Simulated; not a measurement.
## Charge state +1 of S_O in SnO2 (P4_2/mnm)

One charge state (+1) of a substitutional impurity in SnO2 (P4_2/mnm), run in a cell of 72 host atoms with 1 O taken out and 1 S put in.

Calculated with an electronic-structure code; plane-wave PAW DFT, r2SCAN; relaxation and single points of a defect supercell at fixed charge in a uniform background.

**1. Starting point**

The cell holds 72 atoms: 24 Sn, 47 O and 1 S. Its edges and angles: a = 9.516 Å, b = 9.516 Å, c = 9.602 Å, α = 90.0°, β = 90.0°, γ = 90.0°. It derives from SnO2 (space group P4_2/mnm). Nearest the centre at fractional (0.403, 0.597, 0.500): S28 at 0.00 Å, Sn25 at 2.06 Å, Sn62 at 2.07 Å, Sn68 at 2.07 Å, O45 at 2.61 Å, O65 at 2.92 Å, O71 at 2.92 Å, O30 at 2.92 Å. The cell carries charge +1.

Screening for the image-charge correction: ε∞ = (4.60, 4.60, 4.91), ε0 = (13.48, 13.48, 10.42), from a response run on this crystal (DFPT, PBEsol) at that run's own cell.

The cell's shortest repeat is 9.5 Å.

Spin is on, and the cell's moment is fixed at 1 μB.

**2. Relaxation, r2SCAN**

Each atom starts 0.05 Å or so off its site in a random direction: a symmetric start keeps its symmetry, and would miss off-centre moves and Jahn–Teller distortions. Forces are taken at one point at (¼, ¼, ¼). The cell holds 1 electron fewer than the neutral one, with a uniform background that keeps it neutral on the whole. The electron count is odd, so at least one spin is unpaired; this run locks the moment at 1 μB.

qp1_M1.relax/input.yaml reads:

```yaml
crystal:
  lattice:
    - [9.51550307, 0.0, 0.0]
    - [0.0, 9.51550307, 0.0]
    - [0.0, 0.0, 9.60204439]
  atoms:
    - { symbol: Sn, position: [0.25, 0.25, 0.16666667] }
    - { symbol: Sn, position: [0.0, 0.0, 0.0] }
    - { symbol: O, position: [0.09702862, 0.40297138, 0.16666667] }
    - { symbol: O, position: [0.40297138, 0.09702862, 0.16666667] }
    - { symbol: O, position: [0.15297138, 0.15297138, 0.0] }
    - { symbol: O, position: [0.34702862, 0.34702862, 0.0] }
    - { symbol: Sn, position: [0.25, 0.25, 0.5] }
    - { symbol: Sn, position: [0.0, 0.0, 0.33333333] }
    - { symbol: O, position: [0.09702862, 0.40297138, 0.5] }
    - { symbol: O, position: [0.40297138, 0.09702862, 0.5] }
    - { symbol: O, position: [0.15297138, 0.15297138, 0.33333333] }
    - { symbol: O, position: [0.34702862, 0.34702862, 0.33333333] }
    - { symbol: Sn, position: [0.25, 0.25, 0.83333333] }
    - { symbol: Sn, position: [0.0, 0.0, 0.66666667] }
    - { symbol: O, position: [0.09702862, 0.40297138, 0.83333333] }
    - { symbol: O, position: [0.40297138, 0.09702862, 0.83333333] }
    - { symbol: O, position: [0.15297138, 0.15297138, 0.66666667] }
    - { symbol: O, position: [0.34702862, 0.34702862, 0.66666667] }
    - { symbol: Sn, position: [0.25, 0.75, 0.16666667] }
    - { symbol: Sn, position: [0.0, 0.5, 0.0] }
    - { symbol: O, position: [0.09702862, 0.90297138, 0.16666667] }
    - { symbol: O, position: [0.40297138, 0.59702862, 0.16666667] }
    - { symbol: O, position: [0.15297138, 0.65297138, 0.0] }
    - { symbol: O, position: [0.34702862, 0.84702862, 0.0] }
    - { symbol: Sn, position: [0.25, 0.75, 0.5] }
    - { symbol: Sn, position: [0.0, 0.5, 0.33333333] }
    - { symbol: O, position: [0.09702862, 0.90297138, 0.5] }
    - { symbol: S, position: [0.40297138, 0.59702862, 0.5] }
    - { symbol: O, position: [0.15297138, 0.65297138, 0.33333333] }
    - { symbol: O, position: [0.34702862, 0.84702862, 0.33333333] }
    - { symbol: Sn, position: [0.25, 0.75, 0.83333333] }
    - { symbol: Sn, position: [0.0, 0.5, 0.66666667] }
    - { symbol: O, position: [0.09702862, 0.90297138, 0.83333333] }
    - { symbol: O, position: [0.40297138, 0.59702862, 0.83333333] }
    - { symbol: O, position: [0.15297138, 0.65297138, 0.66666667] }
    - { symbol: O, position: [0.34702862, 0.84702862, 0.66666667] }
    - { symbol: Sn, position: [0.75, 0.25, 0.16666667] }
    - { symbol: Sn, position: [0.5, 0.0, 0.0] }
    - { symbol: O, position: [0.59702862, 0.40297138, 0.16666667] }
    - { symbol: O, position: [0.90297138, 0.09702862, 0.16666667] }
    - { symbol: O, position: [0.65297138, 0.15297138, 0.0] }
    - { symbol: O, position: [0.84702862, 0.34702862, 0.0] }
    - { symbol: Sn, position: [0.75, 0.25, 0.5] }
    - { symbol: Sn, position: [0.5, 0.0, 0.33333333] }
    - { symbol: O, position: [0.59702862, 0.40297138, 0.5] }
    - { symbol: O, position: [0.90297138, 0.09702862, 0.5] }
    - { symbol: O, position: [0.65297138, 0.15297138, 0.33333333] }
    - { symbol: O, position: [0.84702862, 0.34702862, 0.33333333] }
    - { symbol: Sn, position: [0.75, 0.25, 0.83333333] }
    - { symbol: Sn, position: [0.5, 0.0, 0.66666667] }
    - { symbol: O, position: [0.59702862, 0.40297138, 0.83333333] }
    - { symbol: O, position: [0.90297138, 0.09702862, 0.83333333] }
    - { symbol: O, position: [0.65297138, 0.15297138, 0.66666667] }
    - { symbol: O, position: [0.84702862, 0.34702862, 0.66666667] }
    - { symbol: Sn, position: [0.75, 0.75, 0.16666667] }
    - { symbol: Sn, position: [0.5, 0.5, 0.0] }
    - { symbol: O, position: [0.59702862, 0.90297138, 0.16666667] }
    - { symbol: O, position: [0.90297138, 0.59702862, 0.16666667] }
    - { symbol: O, position: [0.65297138, 0.65297138, 0.0] }
    - { symbol: O, position: [0.84702862, 0.84702862, 0.0] }
    - { symbol: Sn, position: [0.75, 0.75, 0.5] }
    - { symbol: Sn, position: [0.5, 0.5, 0.33333333] }
    - { symbol: O, position: [0.59702862, 0.90297138, 0.5] }
    - { symbol: O, position: [0.90297138, 0.59702862, 0.5] }
    - { symbol: O, position: [0.65297138, 0.65297138, 0.33333333] }
    - { symbol: O, position: [0.84702862, 0.84702862, 0.33333333] }
    - { symbol: Sn, position: [0.75, 0.75, 0.83333333] }
    - { symbol: Sn, position: [0.5, 0.5, 0.66666667] }
    - { symbol: O, position: [0.59702862, 0.90297138, 0.83333333] }
    - { symbol: O, position: [0.90297138, 0.59702862, 0.83333333] }
    - { symbol: O, position: [0.65297138, 0.65297138, 0.66666667] }
    - { symbol: O, position: [0.84702862, 0.84702862, 0.66666667] }
  host:
    repeats: [2, 2, 3]
    atoms:
      - { symbol: Sn, position: [0.5, 0.5, 0.5] }
      - { symbol: Sn, position: [0.0, 0.0, 0.0] }
      - { symbol: O, position: [0.19405723, 0.80594277, 0.5] }
      - { symbol: O, position: [0.80594277, 0.19405723, 0.5] }
      - { symbol: O, position: [0.30594277, 0.30594277, 0.0] }
      - { symbol: O, position: [0.69405723, 0.69405723, 0.0] }
total_charge: 1
basis:
  ecutwfc: 500
  xc_grid: 2
hamiltonian:
  xc: r2scan
  pseudopotentials: { kind: paw, paw: { folder: soft_1 } }
kpoints:
  mp_grid: { grid: [1, 1, 1], shift: [0.25, 0.25, 0.25] }
magnetization:
  spin_polarized: true
  initial_magnetization: 1
  spin_locking: { lock_magnetization: hard }
scf:
  occupations: { method: fixed }
  max_iter: 80
output:
  forces: true
  charged_corrections:
    epsilon: [4.6, 4.6, 4.91]
    static_epsilon: [13.48, 13.48, 10.42]
    defect_position: [0.402971, 0.597029, 0.5]
relax:
  f_tol: 0.02
  max_steps: 80
  random_displacement: { amplitude: 0.05, seed: 6219 }
checkpoint:
  write: "../qp1_M1.relax.run"
  compress: false
  write_wavefunctions: true
  write_every: 100000
```

Launch:

```
$ dft run input.yaml --threads 4 --pin off --max-ram 15073MiB --backend cpu --events-out ev --progress --plain --runs-dir out
```

Numbers of over 12 decimals in the logs are rounded to 6 here.

The program printed:

```text
[... repeated set-up lines and file paths are left out, and long positions are rounded to six places ...]
Warning: This run holds its total moment fixed (magnetization.spin_locking.lock_magnetization: hard) and mixes its density by anderson or broyden (scf.mixing.algorithm, typed or taken by auto). [...]
Engine: dft, aarch64-unknown-linux-gnu
Pseudopotentials: kind: paw
Pseudopotential: Sn, paw, valence charge 14, recommended cutoff 500 eV (meta_gga), soft_1/Sn.paw
Pseudopotential: O, paw, valence charge 6, recommended cutoff 500 eV (meta_gga), soft_1/O.paw
Pseudopotential: S, paw, valence charge 6, recommended cutoff 500 eV (meta_gga), soft_1/S.paw
Functional definition: r2SCAN
  parameter k0 = 0.174
  parameter k1 = 0.065
  parameter a1 = 4.9479
  exchange = r2scan_x(k0 = k0, k1 = k1, a1 = a1)
  correlation = r2scan_c
Crystal: 72 atoms, lattice volume = 869.415 Å³
Basis set: ecut = 500 eV, 22119 PW (Γ), exchange–correlation on 144×144×144 points (8 copies of the dense FFT grid, shifted against one another)
Bands: 384, of which v1, the nominal top of the filled ones, is band 312 counted from 1 (311 counted from 0)
Symmetry: 1 space group operations
k-points: 1
Non-local potential: Sn, projectors of the file, l = 0: 2, l = 1: 2, l = 2: 2, l = 3: 1
Non-local potential: O, projectors of the file, l = 0: 2, l = 1: 2, l = 2: 1
Non-local potential: S, projectors of the file, l = 0: 2, l = 1: 2, l = 2: 1
PAW form: soft (Blöchl's): semilocal exchange-correlation on the pseudo side does not see the compensation charge
PAW frozen core: Sn, regenerated for the run's functional (the file was generated under x = pbe(κ = 0.804, μ = 0.219515), c = pbe(β = 0.066725))
PAW frozen core: O, regenerated for the run's functional (the file was generated under x = pbe(κ = 0.804, μ = 0.219515), c = pbe(β = 0.066725))
PAW frozen core: S, regenerated for the run's functional (the file was generated under x = pbe(κ = 0.804, μ = 0.219515), c = pbe(β = 0.066725))
PAW one-centre angular grid: Sn, 590 points (default); XC on 160 Gauss nodes
PAW one-centre angular grid: O, 302 points (default); XC on 160 Gauss nodes
PAW one-centre angular grid: S, 302 points (default); XC on 160 Gauss nodes
Initial density: superposition of atomic densities (chi_scale 0.1, normalization cell, long waves kept (reshape's long-wave potential 0.21 eV rms))
Starting moments: Σ|m| = 1 μB on 72 of 72 sites
Initial wavefunctions: pseudopotential atomic-orbital guess
Functional: x = r2scan, c = r2scan; τ floored in thin density (d = 2e-4 eV/Å³)
SCF iter   1: F=—  HF=-172574.782083 eV  |F-HF|=—  |Δ(HF+E_count)|=         —  Δρ=4.24e-2 (↑4.24e-2 ↓4.18e-2)  dr2=5.00e1  dr2_τ=1.50e0  dr2_m=4.88e-2  M=1.000 μB ∫|m|=1.056 μB  β_m=1.20  ethr=3.10e-3  ⟨swp⟩=5.0  Hψ=2561  notcnv=0  defer=136
preconditioner: auto → Resta (q_TF=auto, 2.581 Å⁻¹)  ε∞=3.2  [insulator: Δε(μ)=0.212 eV  Ē_g=21.028 eV  n_scr=250 (ndim 8)  ℏωp=31.4 eV  f_vac=0.000  ε∞_Penn≈3.2]
spin=Collinear: Resta preconditioning applied to the charge; magnetization (m = ρ↑ − ρ↓) channel mixes plain (no charge-response kernel on spin).
SCF iter   2: F=—  HF=-172570.306297 eV  |F-HF|=—  |Δ(HF+E_count)|=    4.48e0  Δρ=2.74e-2 (↑2.74e-2 ↓2.73e-2)  dr2=1.90e1  dr2_τ=1.27e-1  dr2_m=1.38e-2  M=1.000 μB ∫|m|=1.181 μB  β_m=1.20  ethr=3.10e-3  ⟨swp⟩=3.0  Hψ=1453  notcnv=0  defer=139  κ⁻¹=1.0e0(r=1)
SCF iter   3: F=—  HF=-172570.276232 eV  |F-HF|=—  |Δ(HF+E_count)|=   3.01e-2  Δρ=1.38e-2 (↑1.37e-2 ↓1.38e-2)  dr2=3.48e0  dr2_τ=4.59e-2  dr2_m=9.16e-3  M=1.000 μB ∫|m|=1.197 μB  β_m=1.20  ethr=3.05e-3  ⟨swp⟩=3.0  Hψ=1262  notcnv=0  defer=139  κ⁻¹=9.7e-2(r=2)
SCF iter   4: F=—  HF=-172570.529095 eV  |F-HF|=—  |Δ(HF+E_count)|=   2.53e-1  Δρ=6.66e-3 (↑6.66e-3 ↓6.61e-3)  dr2=6.58e-1  dr2_τ=1.69e-2  dr2_m=1.93e-3  M=1.000 μB ∫|m|=1.192 μB  β_m=1.20  ethr=5.59e-4  ⟨swp⟩=3.0  Hψ=1260  notcnv=0  defer=140  κ⁻¹=1.8e-2(r=3)
SCF iter   5: F=—  HF=-172570.619506 eV  |F-HF|=—  |Δ(HF+E_count)|=   9.04e-2  Δρ=2.13e-3 (↑1.98e-3 ↓2.13e-3)  dr2=8.03e-2  dr2_τ=2.43e-3  dr2_m=2.19e-3  M=1.000 μB ∫|m|=1.190 μB  β_m=1.20  ethr=1.06e-4  ⟨swp⟩=3.0  Hψ=954  notcnv=0  defer=141  κ⁻¹=4.6e-3(r=4)
SCF iter   6: F=—  HF=-172570.642872 eV  |F-HF|=—  |Δ(HF+E_count)|=   2.34e-2  Δρ=1.03e-3 (↑1.02e-3 ↓1.03e-3)  dr2=2.06e-2  dr2_τ=5.31e-4  dr2_m=2.53e-4  M=1.000 μB ∫|m|=1.190 μB  β_m=1.20  ethr=1.29e-5  ⟨swp⟩=2.0  Hψ=661  notcnv=0  defer=141  κ⁻¹=1.2e-3(r=5)
SCF iter   7: F=—  HF=-172570.652452 eV  |F-HF|=—  |Δ(HF+E_count)|=   9.58e-3  Δρ=5.96e-4 (↑5.66e-4 ↓5.96e-4)  dr2=6.05e-3  dr2_τ=1.41e-4  dr2_m=9.70e-5  M=1.000 μB ∫|m|=1.188 μB  β_m=1.20  ethr=3.30e-6  ⟨swp⟩=2.0  Hψ=924  notcnv=0  defer=141  κ⁻¹=1.8e-4(r=6)
SCF iter   8: F=—  HF=-172570.656192 eV  |F-HF|=—  |Δ(HF+E_count)|=   3.74e-3  Δρ=3.20e-4 (↑3.04e-4 ↓3.20e-4)  dr2=1.58e-3  dr2_τ=4.35e-5  dr2_m=2.89e-5  M=1.000 μB ∫|m|=1.188 μB  β_m=1.20  ethr=9.72e-7  ⟨swp⟩=2.0  Hψ=1122  notcnv=0  defer=141  κ⁻¹=5.8e-5(r=7)
SCF iter   9: F=—  HF=-172570.656894 eV  |F-HF|=—  |Δ(HF+E_count)|=   7.02e-4  Δρ=1.56e-4 (↑1.56e-4 ↓1.49e-4)  dr2=4.35e-4  dr2_τ=9.79e-6  dr2_m=4.33e-6  M=1.000 μB ∫|m|=1.188 μB  β_m=1.20  ethr=2.53e-7  ⟨swp⟩=2.0  Hψ=1255  notcnv=0  defer=141  κ⁻¹=1.5e-5(r=8)
SCF iter  10: F=—  HF=-172570.657049 eV  |F-HF|=—  |Δ(HF+E_count)|=   1.55e-4  Δρ=4.90e-5 (↑4.63e-5 ↓4.90e-5)  dr2=5.51e-5  dr2_τ=9.79e-7  dr2_m=1.18e-6  M=1.000 μB ∫|m|=1.188 μB  β_m=1.20  ethr=6.98e-8  ⟨swp⟩=2.0  Hψ=896  notcnv=0  defer=141  κ⁻¹=4.8e-6(r=8)
SCF iter  11: F=—  HF=-172570.657060 eV  |F-HF|=—  |Δ(HF+E_count)|=   1.10e-5  Δρ=2.64e-5 (↑2.49e-5 ↓2.64e-5)  dr2=1.64e-5  dr2_τ=2.44e-7  dr2_m=2.34e-7  M=1.000 μB ∫|m|=1.188 μB  β_m=1.20  ethr=8.85e-9  ⟨swp⟩=2.0  Hψ=921  notcnv=0  defer=141  κ⁻¹=7.2e-6(r=8)
SCF iter  12: F=—  HF=-172570.657066 eV  |F-HF|=—  |Δ(HF+E_count)|=   6.26e-6  Δρ=1.32e-5 (↑1.29e-5 ↓1.32e-5)  dr2=3.56e-6  dr2_τ=7.38e-8  dr2_m=6.55e-8  M=1.000 μB ∫|m|=1.188 μB  β_m=1.20  ethr=1.61e-9  ⟨swp⟩=4.0  Hψ=2065  notcnv=0  κ⁻¹=6.1e-6(r=8)
SCF iter  13: F=-172570.657068 eV  HF=-172570.657068 eV  |F-HF|=1.32e-7  |Δ(HF+E_count)|=   1.73e-6  Δρ=6.81e-6 (↑6.25e-6 ↓6.81e-6)  dr2=6.93e-7  dr2_τ=2.60e-8  dr2_m=2.64e-8  M=1.000 μB ∫|m|=1.188 μB  ethr=5.71e-10  ⟨swp⟩=3.0  Hψ=1992  notcnv=0
SCF 1 converged in 13 iterations: F = -172570.657068 eV  dr2 = 6.93e-7
  greatest PAW one-centre occupation: 0.996 electrons in one spin orbital (limit 2), on the Sn atom at site 66 (counted from 0), in its partial waves of l = 2
relax step   1: F+E_penalty+E_count = -172570.65706783 eV  Δ(F+E_penalty+E_count) = +0.000e0 eV  max|allowed force component| = 7.704e0 eV/Å  Δτ_max = 0.0000 Å  (13 SCF iters, dr2 threshold 1.00e-5 eV, accepted)
[... the SCF cycles and remarks between the steps are left out from here to the last step ...]
relax step   2: F+E_penalty+E_count = -172574.49426892 eV  Δ(F+E_penalty+E_count) = -3.837e0 eV  max|allowed force component| = 1.745e0 eV/Å  Δτ_max = 0.1948 Å  (10 SCF iters, dr2 threshold 1.00e-4 eV, accepted)
relax step   3: F+E_penalty+E_count = -172575.68297285 eV  Δ(F+E_penalty+E_count) = -1.189e0 eV  max|allowed force component| = 3.581e-1 eV/Å  Δτ_max = 0.1568 Å  (8 SCF iters, dr2 threshold 1.00e-4 eV, accepted)
relax step   4: F+E_penalty+E_count = -172575.71711942 eV  Δ(F+E_penalty+E_count) = -3.415e-2 eV  max|allowed force component| = 1.259e-1 eV/Å  Δτ_max = 0.0302 Å  (8 SCF iters, dr2 threshold 8.02e-6 eV, accepted)
relax step   5: F+E_penalty+E_count = -172575.72078772 eV  Δ(F+E_penalty+E_count) = -3.668e-3 eV  max|allowed force component| = 1.466e-2 eV/Å  Δτ_max = 0.0091 Å  (7 SCF iters, dr2 threshold 9.91e-7 eV, accepted)
iter 1 solved again at ethr=4.95e-11 eV; its pass at ethr=3.10e-3 eV (dr2=3.08e-7 eV) is discarded
SCF iter   1: F=—  HF=-172575.720787 eV  |F-HF|=—  |Δ(HF+E_count)|=         —  Δρ=3.48e-6 (↑3.46e-6 ↓3.48e-6)  dr2=3.09e-7  dr2_τ=5.58e-9  dr2_m=1.65e-9  M=1.000 μB ∫|m|=1.166 μB  β_m=1.20  ethr=4.95e-11  ⟨swp⟩=1.0  Hψ=1918  notcnv=0  defer=136
SCF iter   2: F=—  HF=-172575.720788 eV  |F-HF|=—  |Δ(HF+E_count)|=   1.56e-7  Δρ=2.63e-6 (↑2.63e-6 ↓2.62e-6)  dr2=1.78e-7  dr2_τ=2.77e-9  dr2_m=1.26e-10  M=1.000 μB ∫|m|=1.166 μB  β_m=1.20  ethr=4.95e-11  ⟨swp⟩=1.0  Hψ=632  notcnv=0  defer=136  κ⁻¹=1.0e0(r=1)
SCF iter   3: F=-172575.720788 eV  HF=-172575.720788 eV  |F-HF|=1.11e-8  |Δ(HF+E_count)|=   2.00e-7  Δρ=1.01e-6 (↑9.90e-7 ↓1.01e-6)  dr2=2.75e-8  dr2_τ=4.71e-10  dr2_m=3.44e-10  M=1.000 μB ∫|m|=1.166 μB  ethr=1.61e-11  ⟨swp⟩=2.0  Hψ=2475  notcnv=0
SCF 6 converged in 3 iterations: F = -172575.720788 eV  dr2 = 2.75e-8
relax step   6: F+E_penalty+E_count = -172575.72078781 eV  Δ(F+E_penalty+E_count) = -8.882e-8 eV  max|allowed force component| = 1.449e-2 eV/Å  Δτ_max = 0.0000 Å  (3 SCF iters, accepted)
NSCF: frozen V_eff on 1 k-points
the band table was solved once a step of the walk had ended and its energy, with any forces and stress, was formed, with the checks that follow a solve (3332 applications of the Hamiltonian). They found nothing against the state; [...]
iter 1 solved again at ethr=4.45e-12 eV; its pass at ethr=3.10e-3 eV (dr2=2.77e-8 eV) is discarded
SCF iter   1: F=—  HF=-172575.720788 eV  |F-HF|=—  |Δ(HF+E_count)|=         —  Δρ=1.01e-6 (↑9.90e-7 ↓1.01e-6)  dr2=2.75e-8  dr2_τ=4.70e-10  dr2_m=3.44e-10  M=1.000 μB ∫|m|=1.166 μB  β_m=1.20  ethr=4.45e-12  ⟨swp⟩=1.0  Hψ=2134  notcnv=0
SCF iter   2: F=-172575.720788 eV  HF=-172575.720788 eV  |F-HF|=6.98e-9  |Δ(HF+E_count)|=   6.52e-9  Δρ=7.46e-7 (↑7.46e-7 ↓7.38e-7)  dr2=1.59e-8  dr2_τ=1.56e-10  dr2_m=1.51e-11  M=1.000 μB ∫|m|=1.166 μB  ethr=4.42e-12  ⟨swp⟩=2.5  Hψ=1400  notcnv=0
SCF 7 converged in 2 iterations: F = -172575.720788 eV  dr2 = 1.59e-8
NSCF: frozen V_eff on 1 k-points
the band table was solved once a step of the walk had ended and its energy, with any forces and stress, was formed, with the checks that follow a solve (2404 applications of the Hamiltonian). They found nothing against the state; [...]
SCF converged after 2 iterations
Stability not checked: this state was not tested for a lower state beside it, because the mixer in use, unlike msr1, does not test its closes by its own steps (another_mixer; see scf.mixing.algorithm and scf.lower_state_search)
Magnetization: 1.0000 μB (312.0000 up, 311.0000 down)
Absolute magnetization: 1.1672 μB (∫|ρ↑−ρ↓|, with the PAW one-centre terms)
Spin contamination: 0.0057 ħ² per cell (⟨S²⟩ above its minimum at these occupations)
Per-site moments (μB) at R_I (Å): [(0.000203857, 0.848242), (-5.874832436456121e-5, 0.842561), (0.000307297, 0.848958), [... 69 left out ...]
Free energy (F): -172575.720788 eV
Harris-Foulkes:  -172575.720788 eV  (|F-HF|=6.98e-9)
Internal energy: -172575.720788 eV  (E = F + TS)
E sigma→0 (E₀):  -172575.720788 eV
Fermi energy:    8.932615 (↑ 8.932615, ↓ 8.902644) eV
--- Per-component energies (eV) ---
  E_band       = -1834.793097
  E_kinetic    = 12193.665090
  E_local      = -38154.925479  (includes V_loc(G=0)·N_el)
  E_nonlocal   = 5958.287688
  E_hartree    = 17471.733474
  E_xc         = -6162.870895
  E_vxc        = -6889.667860  (∫ρ·V_xc dr)
  E_paw        = -113975.264762  (= ΣΔE_a)
  E_vpaw       = -10315.622436  (= ΣTr[D̂ρ^β])
  E_aug_tail   = 0.014770  (compensation charges beyond the density's cutoff)
  E_vtau       = 429.987675  (kinetic-family band-sum trace: ∫τ·v_τ [+ j·A + Jᵃ·Aᵃ] dr)
  E_ewald      = -49922.397383
  E_core_change = 16.036709  (= ΣΔE_core)
  E_smearing   = -0.000000  (= −TS)
  E_closure    = 0.000000  (closes the sum)
  E_deformation_potential = 17.811154  (in the stress; not in F)
  Σ components = -172575.720788   (vs F -172575.720788, Δ=0.00e0)
--- Forces (eV/Å), atoms counted from 1 ---
  atom   1  Sn     0.01344166    -0.00102019     0.00086366
  atom   2  Sn     0.00094969     0.00259988     0.00077167
  [... 22 atoms left out ...]
  atom  25  Sn     0.01092016    -0.00174415    -0.00289078
  [... 2 atoms left out ...]
  atom  28  S      0.00404672    -0.01370564     0.00197014
  atom  29  O     -0.01028696    -0.00246949    -0.00347552
  [... 5 atoms left out ...]
  atom  35  O     -0.00758427    -0.00285803     0.00428775
  atom  36  O     -0.00525011     0.00071691    -0.00071641
  [... 8 atoms left out ...]
  atom  45  O      0.00509702     0.00175982     0.00220588
  [... 16 atoms left out ...]
  atom  62  Sn    -0.00081473     0.00438620    -0.00079795
  [... 2 atoms left out ...]
  atom  65  O      0.00262815    -0.00002066     0.00354976
  [... 2 atoms left out ...]
  atom  68  Sn    -0.00556946     0.00802281    -0.00711147
  [... 2 atoms left out ...]
  atom  71  O      0.00741817     0.00295794     0.00067965
  [... 1 atom left out ...]
  max |Σ_I F_I| component: 4.22e-3 eV/Å
--- Charged-cell corrections in eV (Makov–Payne, q = +1.000 e, ε = [13.480, 13.480, 10.420]) ---
  F (periodic)     = -172575.720788  (uncorrected; the corrections below are reported, never added to it)
  E_corr1          = +0.171879  (monopole, q²α_M/2ε̄L, of the cell on which ε is isotropic)
  F Makov-Payne    = -172575.548908  (F + E_corr1; no measured alignment; for a localised charge, not one spread in a band: unchecked)
  no potential alignment in this run, which stands beside a crystal: run the host's input off dft write-host-input, and read the two finished runs by dft place-levels (neither reads a slab, a wire or a sheet, whose cell leaves a vacuum)
--- Band table (eV) ---
  k-point 0 ↑: bands = ["-12.9273", "-12.6902", "-12.6048", "-12.5279", [... 376 left out ...] "20.8671", "20.9338", "21.0044", "21.0252"]
  k-point 0 ↓: bands = ["-12.9261", "-12.6903", "-12.6029", "-12.5261", [... 376 left out ...] "20.9203", "20.9905", "21.0252", "21.0562"]
--- Relaxed structure (6 steps of the walk, 6 accepted, 0 SCFs on fresh bases) ---
  F+E_penalty+E_count = -172575.72078781 eV   max|allowed force component| = 1.449e-2 eV/Å
  atoms:
    - { symbol: Sn, position: [0.249286, 0.249173, 0.166102] }
    - { symbol: Sn, position: [0.004201, -0.004870, 0.000241] }
    [... 22 atoms left out ...]
    - { symbol: Sn, position: [0.221879, 0.777165, 0.500262] }
    [... 2 atoms left out ...]
    - { symbol: S, position: [0.397309, 0.605822, 0.500249] }
    - { symbol: O, position: [0.145279, 0.660217, 0.334364] }
    [... 5 atoms left out ...]
    - { symbol: O, position: [0.145497, 0.659958, 0.666086] }
    - { symbol: O, position: [0.338504, 0.854865, 0.666307] }
    [... 8 atoms left out ...]
    - { symbol: O, position: [0.601027, 0.397741, 0.500224] }
    [... 16 atoms left out ...]
    - { symbol: Sn, position: [0.516696, 0.482069, 0.320537] }
    [... 2 atoms left out ...]
    - { symbol: O, position: [0.656951, 0.647242, 0.333189] }
    [... 2 atoms left out ...]
    - { symbol: Sn, position: [0.517137, 0.482415, 0.679966] }
    [... 2 atoms left out ...]
    - { symbol: O, position: [0.657410, 0.647233, 0.667572] }
    [... 1 atom left out ...]
```

It took 6.1 min on 4 threads of Arm Neoverse V2, shared host; peak memory 4.9 GiB; 24 min of CPU time.

[end of part 1 of 2]

[Logs are printed without paths, hosts, clocks, repeated set-up lines and the standing remarks that a program may print on its own settings, such as how far it seeks lower states.]

[Hosts, paths, dates, database ids (printed as entryN), source tags and the programs' standing remarks are cut or masked in the printed files.]

[A defect's name tells the site on which it was built; relaxed atoms can leave that site.]

[For some hosts the program warned that the k-mesh of the response run may be too coarse for force constants and the static dielectric constant; such warnings are not shown here.]
